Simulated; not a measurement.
## PbS (Galena): what the settings do to the optical spectrum

Settings are changed, step by step, from a base run on PbS (Galena). The cell comes from an older database entry, whose edges can differ from later determinations, mostly by under a per cent.

Program: an electronic-structure code. Level of theory: DFT, PBE, plane-wave PAW, default files, scalar-relativistic, independent-particle optical response without local fields. Results are calculated unless marked as measured.

The database entry behind the starting cell differs from later determinations by our own check (about 0.1 % short), so it need not match the best structure at ambient conditions.

## Step 1: Starting point

Symmetry: Fm-3m, No. 225, cubic system. Conventional cell: a = 5.931 Å, b = 5.931 Å, c = 5.931 Å, α = 90.00°, β = 90.00°, γ = 90.00°. Pb has 6 S at 2.97 Å nearest. Nearest to S lie 6 Pb at 2.97 Å. Farther neighbours and most contacts between anions are not listed.

## Step 2: Spectrum

With the density converged, the vertical transitions are summed over the zone.

input.yaml

```yaml
crystal:
  lattice:
    - [0.0, 2.96575, 2.96575]
    - [2.96575, 0.0, 2.96575]
    - [2.96575, 2.96575, 0.0]
  atoms:
    - { symbol: Pb, position: [0.0, 0.0, 0.0] }
    - { symbol: S, position: [0.5, 0.5, 0.5] }
kpoints:
  mp_grid: { grid: [7, 7, 7] }
scf:
  occupations: { method: fixed }
hamiltonian:
  xc: pbe
  pseudopotentials: { kind: paw }
output:
  optics:
    e_range: [0, 14]
    de: 0.05
    sigma: 0.1
    nscf_kmesh: { grid: [8, 8, 8] }
    bands: { spectra_wanted_up_to: 14 }
```

Launch:

```console
> dft run input.yaml --threads 4 --pin off --max-ram 8192MiB --backend cpu --events-out ev --progress --plain --runs-dir out
```

Numbers of over 12 decimals in the logs are rounded to 6 here.

The program printed:

```text
[...]
Crystal: 2 atoms, lattice volume = 52.172 Å³
Basis set: ecut = 420 eV, 965 PW (Γ)
Bands: 14, of which v1, the nominal top of the filled ones, is band 10 counted from 1 (9 counted from 0)
[...]
Space group: Fm-3m (ITA 225), of the structure as read, at distance tolerance 3.7e-5 Å
k-points: 20 of 343
[...]
preconditioner: auto → none  [insulator: Δε(μ)=0.954 eV  Ē_g=15.460 eV  n_scr=14 (ndim 8)  ℏωp=23.0 eV  f_vac=0.000  ε∞_Penn≈3.2]
[...]
SCF 1 converged in 10 iterations: F = -12809.559464 eV  dr2 = 1.63e-15
[...]
SCF converged after 10 iterations
Free energy (F): -12809.559464 eV
[...]
Fermi energy:    8.192813 eV
[...]
(head of the table of spectra)
# eps_inf(xx yy zz) = 17.867756 17.867756 17.867756
# eps_inf_bands = all
# eps_inf_summed_bands(xx yy zz) = 17.765961 17.765961 17.765961
# eps_inf_completed(xx yy zz) = 17.867756 17.867756 17.867756
# k_sum = mesh_cells
# eps2_relative_error = 0.0081
# eps_inf_relative_error = 0.0037
# f_sum_n_eff(xx yy zz) = 14.773289 14.773289 14.773289 of n_electrons = 20.000000
# f_sum_n_eff_momentum_only(xx yy zz) = 12.571602 12.571602 12.571602
# n_bands = 29
# n_bands_set_by = photon_energy
# valid_up_to_ev = 22.471892
# evaluated_top_ev = 41.100000
# all_electron_strengths = true
# band_completion = completed
# lanczos_steps = 8
# wanted_up_to_ev = 14.000000
# change_inside_cells = 0.0009 (estimated)
```

It took 3.6 s on 4 threads of AMD EPYC 9R14 (Zen 4), shared host; peak memory 0.61 GiB.

Numbers from this step:

```
electronic dielectric constant ε∞, mean over x, y and z (by symmetry where fewer were run)                                                          : 17.87
absorption onset, first axis (α over 10⁴ cm⁻¹, or the direct gap if that lies higher)                                                               : 0.5672 eV
main peak of Im epsilon, first axis                                                                                                                 : 3.023 eV
photocurrent from vertical transitions in a film 500 nm thick on a perfect mirror (two passes), AM1.5G, no front reflection, all carriers collected : 62.86 mA/cm²
least direct gap on the mesh                                                                                                                        : 0.3578 eV
bands summed                                                                                                                                        : 29
spectra valid up to                                                                                                                                 : 22.47 eV
program's estimate of the k-sum error in Im epsilon                                                                                                 : 0.81 %
electrons in the f-sum                                                                                                                              : 14.77
```

Im ε, any direction against photon energy; read off at these points:

photon energy (eV), Im ε, any direction and a bar:
```
      0.0        0.0 
      0.5        1.3 #
      1.0        2.8 ##
      1.5        5.5 ####
      2.0       10.8 #########
      2.5       22.5 ##################
      3.0       37.6 ##############################
      3.5       19.3 ###############
      4.0       12.6 ##########
      4.5        8.3 #######
      5.0        5.4 ####
      5.5        4.0 ###
      6.0        3.0 ##
      6.5        2.6 ##
      7.0        3.3 ###
      7.5        2.7 ##
      8.0        2.5 ##
      8.5        4.3 ###
      9.0        2.8 ##
      9.5        2.8 ##
     10.0        2.4 ##
     10.5        2.0 ##
     11.0        1.8 #
     11.5        1.7 #
     12.0        1.5 #
     12.5        1.2 #
     13.0        0.8 #
     13.5        0.6 
     14.0        0.5
```

The Im ε, any direction has its highest peak at 3 eV. 

## Step 3: Scissors of 0.4 eV

A scissors shift moves all empty bands up rigidly, as a cheap stand-in for the quasiparticle correction.

Changes to input.yaml since step 2:

```diff
@@ -20,2 +20,3 @@
     sigma: 0.1
+    scissors: 0.4
     nscf_kmesh: { grid: [8, 8, 8] }
```

The program printed:

```text
[...]
Crystal: 2 atoms, lattice volume = 52.172 Å³
Basis set: ecut = 420 eV, 965 PW (Γ)
Bands: 14, of which v1, the nominal top of the filled ones, is band 10 counted from 1 (9 counted from 0)
[...]
k-points: 20 of 343
[...]
SCF 1 converged in 10 iterations: F = -12809.559464 eV  dr2 = 1.63e-15
[...]
SCF converged after 10 iterations
Free energy (F): -12809.559464 eV
[...]
Fermi energy:    8.192813 eV
[...]
(head of the table of spectra)
# eps_inf(xx yy zz) = 15.497807 15.497807 15.497807
# eps_inf_bands = all
# eps_inf_summed_bands(xx yy zz) = 15.385145 15.385145 15.385145
# eps_inf_completed(xx yy zz) = 15.497807 15.497807 15.497807
# k_sum = mesh_cells
# eps2_relative_error = 0.0084
# eps_inf_relative_error = 0.0038
# f_sum_n_eff(xx yy zz) = 14.124252 14.124252 14.124252 of n_electrons = 20.000000
# f_sum_n_eff_momentum_only(xx yy zz) = 12.275664 12.275664 12.275664
# n_bands = 28
# n_bands_set_by = photon_energy
# valid_up_to_ev = 22.181963
# evaluated_top_ev = 41.400000
# all_electron_strengths = true
# band_completion = completed
# lanczos_steps = 7
# wanted_up_to_ev = 14.000000
# change_inside_cells = 0.0006 (estimated)
```

Elapsed: 3.2 s, on 4 threads; peak memory 0.62 GiB; 11 s of CPU time.

Numbers from this step:

```
electronic dielectric constant ε∞, mean over x, y and z (by symmetry where fewer were run)                                                          : 15.50
absorption onset, first axis (α over 10⁴ cm⁻¹, or the direct gap if that lies higher)                                                               : 0.8276 eV
main peak of Im epsilon, first axis                                                                                                                 : 3.423 eV
photocurrent from vertical transitions in a film 500 nm thick on a perfect mirror (two passes), AM1.5G, no front reflection, all carriers collected : 53.11 mA/cm²
least direct gap on the mesh                                                                                                                        : 0.7578 eV
bands summed                                                                                                                                        : 28
spectra valid up to                                                                                                                                 : 22.18 eV
program's estimate of the k-sum error in Im epsilon                                                                                                 : 0.84 %
electrons in the f-sum                                                                                                                              : 14.12
```

The runs together. Table of Im ε by photon energy; read off at these points:

```csv
photon energy (eV),base run,scissors of 0.4 eV
0.00,0,0
0.50,1.34,9.2e-5
1.00,2.75,1.58
1.50,5.49,3.19
2.00,10.8,6.34
2.50,22.5,12.3
3.00,37.6,25.6
3.40,22.8,37.6
3.50,19.3,36.9
4.00,12.6,16.6
4.50,8.28,12.1
5.00,5.37,7.56
5.50,4.01,4.98
6.00,3.03,3.93
6.50,2.64,2.90
7.00,3.26,2.63
7.50,2.65,3.45
8.00,2.51,2.05
8.50,4.27,2.60
9.00,2.75,4.35
9.50,2.79,2.70
10.00,2.39,2.52
10.50,2.05,2.44
11.00,1.83,2.03
11.50,1.69,1.77
12.00,1.48,1.57
12.50,1.21,1.51
13.00,0.837,1.20
13.50,0.580,0.698
14.00,0.515,0.577
```

ε∞ goes from 17.9 to 15.5, the least direct gap goes from 0.358 to 0.758 eV, the onset goes from 0.567 to 0.828 eV and the main peak goes from 3.02 to 3.42 eV, at about the same cost.

## Step 4: Scissors of 0.8 eV

The gap is opened by hand; the transitions move up and the static response falls.

Changes to input.yaml since step 3:

```diff
@@ -20,3 +20,3 @@
     sigma: 0.1
-    scissors: 0.4
+    scissors: 0.8
     nscf_kmesh: { grid: [8, 8, 8] }
```

The program printed:

```text
[...]
Crystal: 2 atoms, lattice volume = 52.172 Å³
Basis set: ecut = 420 eV, 965 PW (Γ)
Bands: 14, of which v1, the nominal top of the filled ones, is band 10 counted from 1 (9 counted from 0)
[...]
k-points: 20 of 343
[...]
SCF 1 converged in 10 iterations: F = -12809.559464 eV  dr2 = 1.63e-15
[...]
SCF converged after 10 iterations
Free energy (F): -12809.559464 eV
[...]
Fermi energy:    8.192813 eV
[...]
(head of the table of spectra)
# eps_inf(xx yy zz) = 13.849817 13.849817 13.849817
# eps_inf_bands = all
# eps_inf_summed_bands(xx yy zz) = 13.738078 13.738078 13.738078
# eps_inf_completed(xx yy zz) = 13.849817 13.849817 13.849817
# k_sum = mesh_cells
# eps2_relative_error = 0.0086
# eps_inf_relative_error = 0.0038
# f_sum_n_eff(xx yy zz) = 14.124252 14.124252 14.124252 of n_electrons = 20.000000
# f_sum_n_eff_momentum_only(xx yy zz) = 12.275664 12.275664 12.275664
# n_bands = 28
# n_bands_set_by = photon_energy
# valid_up_to_ev = 22.581963
# evaluated_top_ev = 41.800000
# all_electron_strengths = true
# band_completion = completed
# lanczos_steps = 7
# wanted_up_to_ev = 14.000000
# change_inside_cells = 0.0005 (estimated)
```

The job ended after 3.3 s (4 threads; peak memory 0.62 GiB).

Numbers from this step:

| Quantity | Value |
| --- | --- |
| electronic dielectric constant ε∞, mean over x, y and z (by symmetry where fewer were run) | 13.85 |
| absorption onset, first axis (α over 10⁴ cm⁻¹, or the direct gap if that lies higher) | 1.180 eV |
| main peak of Im epsilon, first axis | 3.823 eV |
| photocurrent from vertical transitions in a film 500 nm thick on a perfect mirror (two passes), AM1.5G, no front reflection, all carriers collected | 39.89 mA/cm² |
| least direct gap on the mesh | 1.158 eV |
| spectra valid up to | 22.58 eV |
| program's estimate of the k-sum error in Im epsilon | 0.86 % |

The runs together. The Im ε by photon energy; read off at these points:

```csv
photon energy (eV),base run,scissors of 0.8 eV
0.00,0,0
0.50,1.34,0
1.00,2.75,0.00985
1.50,5.49,1.80
2.00,10.8,3.67
2.50,22.5,7.54
3.00,37.6,14.4
3.50,19.3,28.8
3.80,13.9,37.6
4.00,12.6,33.4
4.50,8.28,14.8
5.00,5.37,11.2
5.50,4.01,6.94
6.00,3.03,4.65
6.50,2.64,3.69
7.00,3.26,2.80
7.50,2.65,2.66
8.00,2.51,3.77
8.50,4.27,1.92
9.00,2.75,2.84
9.50,2.79,3.69
10.00,2.39,2.84
10.50,2.05,2.38
11.00,1.83,2.28
11.50,1.69,2.00
12.00,1.48,1.77
12.50,1.21,1.53
13.00,0.837,1.48
13.50,0.580,1.22
14.00,0.515,0.648
```

ε∞ goes from 17.9 to 13.8, the least direct gap goes from 0.358 to 1.16 eV, the onset goes from 0.567 to 1.18 eV and the main peak goes from 3.02 to 3.82 eV, at about the same cost.

## Step 5: Scissors of 1.2 eV

Changes to input.yaml since step 4:

```diff
@@ -20,3 +20,3 @@
     sigma: 0.1
-    scissors: 0.8
+    scissors: 1.2
     nscf_kmesh: { grid: [8, 8, 8] }
```

The program printed:

```text
[...]
Crystal: 2 atoms, lattice volume = 52.172 Å³
Basis set: ecut = 420 eV, 965 PW (Γ)
Bands: 14, of which v1, the nominal top of the filled ones, is band 10 counted from 1 (9 counted from 0)
[...]
k-points: 20 of 343
[...]
SCF 1 converged in 10 iterations: F = -12809.559464 eV  dr2 = 1.63e-15
[...]
SCF converged after 10 iterations
Free energy (F): -12809.559464 eV
[...]
Fermi energy:    8.192813 eV
[...]
(head of the table of spectra)
# eps_inf(xx yy zz) = 12.591752 12.591752 12.591752
# eps_inf_bands = all
# eps_inf_summed_bands(xx yy zz) = 12.471273 12.471273 12.471273
# eps_inf_completed(xx yy zz) = 12.591752 12.591752 12.591752
# k_sum = mesh_cells
# eps2_relative_error = 0.0088
# eps_inf_relative_error = 0.0038
# f_sum_n_eff(xx yy zz) = 13.597086 13.597086 13.597086 of n_electrons = 20.000000
# f_sum_n_eff_momentum_only(xx yy zz) = 12.018168 12.018168 12.018168
# n_bands = 27
# n_bands_set_by = photon_energy
# valid_up_to_ev = 21.527745
# evaluated_top_ev = 41.600000
# all_electron_strengths = true
# band_completion = completed
# lanczos_steps = 7
# wanted_up_to_ev = 14.000000
# change_inside_cells = 0.0003 (estimated)
```

Elapsed: 3.4 s, on 4 threads; peak memory 0.61 GiB.

This step gave:

| Quantity | Value |
| --- | --- |
| electronic dielectric constant ε∞, mean over x, y and z (by symmetry where fewer were run) | 12.59 |
| absorption onset, first axis (α over 10⁴ cm⁻¹, or the direct gap if that lies higher) | 1.558 eV |
| main peak of Im epsilon, first axis | 4.223 eV |
| photocurrent from vertical transitions in a film 500 nm thick on a perfect mirror (two passes), AM1.5G, no front reflection, all carriers collected | 26.07 mA/cm² |
| least direct gap on the mesh | 1.558 eV |
| bands summed | 27 |
| spectra valid up to | 21.53 eV |
| program's estimate of the k-sum error in Im epsilon | 0.88 % |
| electrons in the f-sum | 13.60 |

The runs together. Table of Im ε by photon energy; read off at these points:

```csv
photon energy (eV),base run,scissors of 1.2 eV
0.00,0,0
0.50,1.34,0
1.00,2.75,0
1.50,5.49,0.189
2.00,10.8,2.06
2.50,22.5,4.20
3.00,37.6,9.01
3.50,19.3,16.9
4.00,12.6,32.2
4.20,11.2,37.6
4.50,8.28,27.7
5.00,5.37,13.9
5.50,4.01,10.1
6.00,3.03,6.31
6.50,2.64,4.37
7.00,3.26,3.40
7.50,2.65,2.72
8.00,2.51,2.75
8.50,4.27,4.26
9.00,2.75,2.08
9.50,2.79,3.18
10.00,2.39,3.13
10.50,2.05,3.06
11.00,1.83,2.31
11.50,1.69,2.12
12.00,1.48,1.96
12.50,1.21,1.77
13.00,0.837,1.51
13.50,0.580,1.36
14.00,0.515,1.20
```

ε∞ goes from 17.9 to 12.6, the least direct gap goes from 0.358 to 1.56 eV, the onset goes from 0.567 to 1.56 eV and the main peak goes from 3.02 to 4.22 eV, at about the same cost.

(Continued in part 2 of 2.)

[Logs are printed without paths, hosts, clocks, repeated set-up lines and the standing remarks that a program may print on its own settings, such as how far it seeks lower states.]

[Hosts, paths, dates, database ids (printed as entryN), source tags and the programs' standing remarks are cut or masked in the printed files.]
